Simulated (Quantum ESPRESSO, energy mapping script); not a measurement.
# Spin model of MnPt from collinear orders, part 2 of 2

Aim: the exchange couplings of MnPt from the energies of a few collinear orders, and the ordering temperature that they give.

PBE; plane waves, collinear spin, no spin–orbit coupling.

So far. Step 6 (Parallel start in cell C (4 atoms)): The run ends ferromagnetic. For each magnetic atom its energy differs from the parallel run of the first cell by -1.13 meV, an error that one common reference would have brought in. Step 7 (Order 6: compensated +−, cell C of 4 atoms): The run ends antiferromagnetic, 343.60 meV a magnetic atom below the parallel order of its cell (energies taken at zero occupation width, not the printed F).

## 8. Parallel start in cell D (4 atoms)

Level of this step: PBE, GBRV potentials (Quantum ESPRESSO).

The parallel order again, as the reference for this cell.

This run holds the same structure in another cell (a 3.660 → 4.002 Å, c 4.002 → 4.626 Å, α 90.0 → 115.6°, β 90.0 → 115.6°).

Input file pw.in:

```
&control
  calculation = 'scf'
  prefix = 'pw'
  outdir = './tmp/'
  pseudo_dir = './pseudo/'
  verbosity = 'low'
/
&system
  ibrav = 0
  nat = 4
  ntyp = 2
  ecutwfc = 45
  ecutrho = 360
  nbnd = 52
  occupations = 'smearing'
  smearing = 'fd'
  degauss = 0.00734986
  nspin = 2
  starting_magnetization(1) = 0.2333
/
&electrons
  conv_thr = 1.0e-08
  electron_maxstep = 120
  mixing_beta = 0.3
  mixing_mode = 'plain'
/
ATOMIC_SPECIES
  Mn 54.9380 Mn.upf
  Pt 195.0840 Pt.upf
CELL_PARAMETERS angstrom
  2.83000000 2.83000000 0.00000000
  2.83000000 -2.83000000 0.00000000
  -2.83000000 0.00000000 -3.66000000
ATOMIC_POSITIONS crystal
  Mn 0.00000000 0.00000000 0.00000000
  Mn 0.50000000 0.50000000 0.00000000
  Pt 0.25000000 0.75000000 0.50000000
  Pt 0.75000000 0.25000000 0.50000000
K_POINTS automatic
  10 10 10 0 0 0
```

The run is started by

```bash
> OMP_NUM_THREADS=1 mpirun -n 4 pw.x -nk 4 -in pw.in > pw.out
```

The program printed:

```text
[banner, memory and clock lines left out]
Program PWSCF v.7.5 starts
[...]
unit-cell volume          =     395.6221 (a.u.)^3
     number of atoms/cell      =            4
[...]
number of electrons       =        62.00
     number of Kohn-Sham states=           52
     kinetic-energy cutoff     =      45.0000  Ry
     charge density cutoff     =     360.0000  Ry
[...]
internal energy E=F+TS    =    -843.90132240 Ry
     The total energy is F=E-TS. E is the sum of the following terms:
     one-electron contribution =    -238.14244704 Ry
     hartree contribution      =     161.98871094 Ry
     xc contribution           =    -167.26864765 Ry
     ewald contribution        =    -600.47893865 Ry
     total magnetization       =     8.35 Bohr mag/cell
     absolute magnetization    =     8.55 Bohr mag/cell
     convergence has been achieved in  14 iterations
[key lines of the parts left out:]
!    total energy              =    -843.90770632 Ry
the Fermi energy is    18.9596 ev
```

Elapsed: 2.5 min, on 4 MPI ranks of Arm Neoverse V1, shared host; peak memory 0.74 GiB.

The run ends ferromagnetic. For each magnetic atom its energy differs from the parallel run of the first cell by 0.61 meV, an error that one common reference would have brought in.

## 9. Run 8 (compensated +−; cell D, 4 atoms)

This order reverses 4 of the 4 neighbours at 2.83 Å, 2 of the 2 neighbours at 3.66 Å and 0 of the 4 neighbours at 4.00 Å, counted for an average magnetic atom.

pw.in: that of step 8 with these lines changed.

```diff
@@ -10,6 +10,6 @@
   nat = 4
-  ntyp = 2
+  ntyp = 3
   ecutwfc = 45
   ecutrho = 360
-  nbnd = 52
+  nbnd = 49
   occupations = 'smearing'
@@ -19,2 +19,3 @@
   starting_magnetization(1) = 0.2333
+  starting_magnetization(2) = -0.2333
 /
@@ -27,3 +28,4 @@
 ATOMIC_SPECIES
-  Mn 54.9380 Mn.upf
+  Mn1 54.9380 Mn.upf
+  Mn2 54.9380 Mn.upf
   Pt 195.0840 Pt.upf
@@ -34,4 +36,4 @@
 ATOMIC_POSITIONS crystal
-  Mn 0.00000000 0.00000000 0.00000000
-  Mn 0.50000000 0.50000000 0.00000000
+  Mn1 0.00000000 0.00000000 0.00000000
+  Mn2 0.50000000 0.50000000 0.00000000
   Pt 0.25000000 0.75000000 0.50000000
```

The program printed:

```text
[banner, memory and clock lines left out]
Program PWSCF v.7.5 starts
[...]
unit-cell volume          =     395.6221 (a.u.)^3
     number of atoms/cell      =            4
[...]
number of electrons       =        62.00
     number of Kohn-Sham states=           49
     kinetic-energy cutoff     =      45.0000  Ry
     charge density cutoff     =     360.0000  Ry
[...]
internal energy E=F+TS    =    -843.94091251 Ry
     The total energy is F=E-TS. E is the sum of the following terms:
     one-electron contribution =    -238.01365820 Ry
     hartree contribution      =     161.74868422 Ry
     xc contribution           =    -167.19699987 Ry
     ewald contribution        =    -600.47893865 Ry
     total magnetization       =    -0.00 Bohr mag/cell
     absolute magnetization    =     7.78 Bohr mag/cell
     convergence has been achieved in  14 iterations
[key lines of the parts left out:]
!    total energy              =    -843.94524184 Ry
the Fermi energy is    18.8889 ev
```

Run time: 2.3 min. Hardware: 4 MPI ranks; peak memory 0.74 GiB; 9.1 min of CPU time.

The run ends antiferromagnetic, 262.34 meV a magnetic atom below the parallel order of its cell (energies taken at zero occupation width, not the printed F).

## 10. The fit

Each energy difference is a sum of couplings weighted by the pairs that the order reverses. A few near shells are fitted to the differences by least squares. Energies are those extrapolated to zero occupation width, not the free energies F.

The orders that converged (zero: parallel moments in the same cell):

```tsv
order	atoms	energy (meV a magnetic atom)	moments (μB)	moments kept as typed	opposed neighbours at 2.83, 3.66, 4.00 Å
parallel in cell A	4	0.00	3.73	yes	0, 0, 0
compensated +− in cell A	4	-45.84	3.70	yes	2, 2, 4
parallel in cell B	4	0.00	3.73	yes	0, 0, 0
compensated +− in cell B	4	-55.56	3.75	yes	0, 2, 0
parallel in cell C	4	0.00	3.73	yes	0, 0, 0
compensated +− in cell C	4	-343.60	3.71	yes	4, 0, 0
parallel in cell D	4	0.00	3.73	yes	0, 0, 0
compensated +− in cell D	4	-262.34	3.66	yes	4, 2, 0
```

Fitted to E = −Σ J e·e over ordered pairs of unit vectors (J > 0 favours parallel moments):

```tsv
pair	distance (Å)	neighbours	J (meV)
Mn–Mn	2.83	4	-37.2
Mn–Mn	3.66	2	-2.49
Mn–Mn	4.00	4	14.1
```

These orders cannot tell some unfitted shells from fitted ones: the value at 2.83 Å holds J(2.83) + 2 J(6.33), the value at 3.66 Å holds J(3.66) + 4 J(5.42) + 4 J(6.74) and the value at 4.00 Å holds J(4.00) − 2 J(5.42); other unfitted shells add to the values wholly or in part.

Adding the shell at 4.63 Å gives -34, 3.2, 14 and -4.3 meV, an exact solve that tests nothing.

Limits of this fit: it misses the energies by up to 46 meV, so no temperature is drawn; it ranks the two lowest orders otherwise than their energies do.

## 11. Summary of results

| Quantity | Value |
| --- | --- |
| lowest order tried | compensated +− in cell C |
| largest fitted value (a combination of shells), Mn–Mn at 2.83 Å | -37.2 meV |

Of the orders tried, MnPt prefers the order “compensated +− in cell C” under PBE, QE, GBRV, with 4 of 4 neighbours at 2.83 Å, 0 of 2 neighbours at 3.66 Å and 0 of 4 neighbours at 4.00 Å opposed. The largest fitted value is -37 meV, at 2.83 Å. It is a combination of shells that these orders cannot split, so neither its size nor its sign can be laid on that pair alone. The orders also reverse pairs at 4.63 and 5.42 Å, which are not fitted, so the fitted values hold their part too. No fitted order reverses the pairs at 5.66 Å, so their coupling is unknown and is set to zero in the model. With 4 differences for 3 couplings the fit misses by 46 meV at most, which is not small: farther shells, terms beyond the Heisenberg form or the mesh can cause that. In the fitted orders moments change by up to 2.0 % against the parallel run of the same cell, so their size stays put. Every order is gapless on its mesh at this level. In a metal exchange reaches farther, and a short model of fixed moments is less apt.

[Logs and program files are shortened in this print: banners, set-up blocks, solver, clock and traceback lines can be left out without a mark of their own.]

[Logs are printed without paths, hosts, clocks, repeated set-up lines and the standing remarks that a program may print on its own settings, such as how far it seeks lower states.]

[Hosts, paths, dates, database ids (printed as entryN), source tags and the programs' standing remarks are cut or masked in the printed files.]

[Where a cell is said to come from a database of computed structures, the database is the Materials Project.]
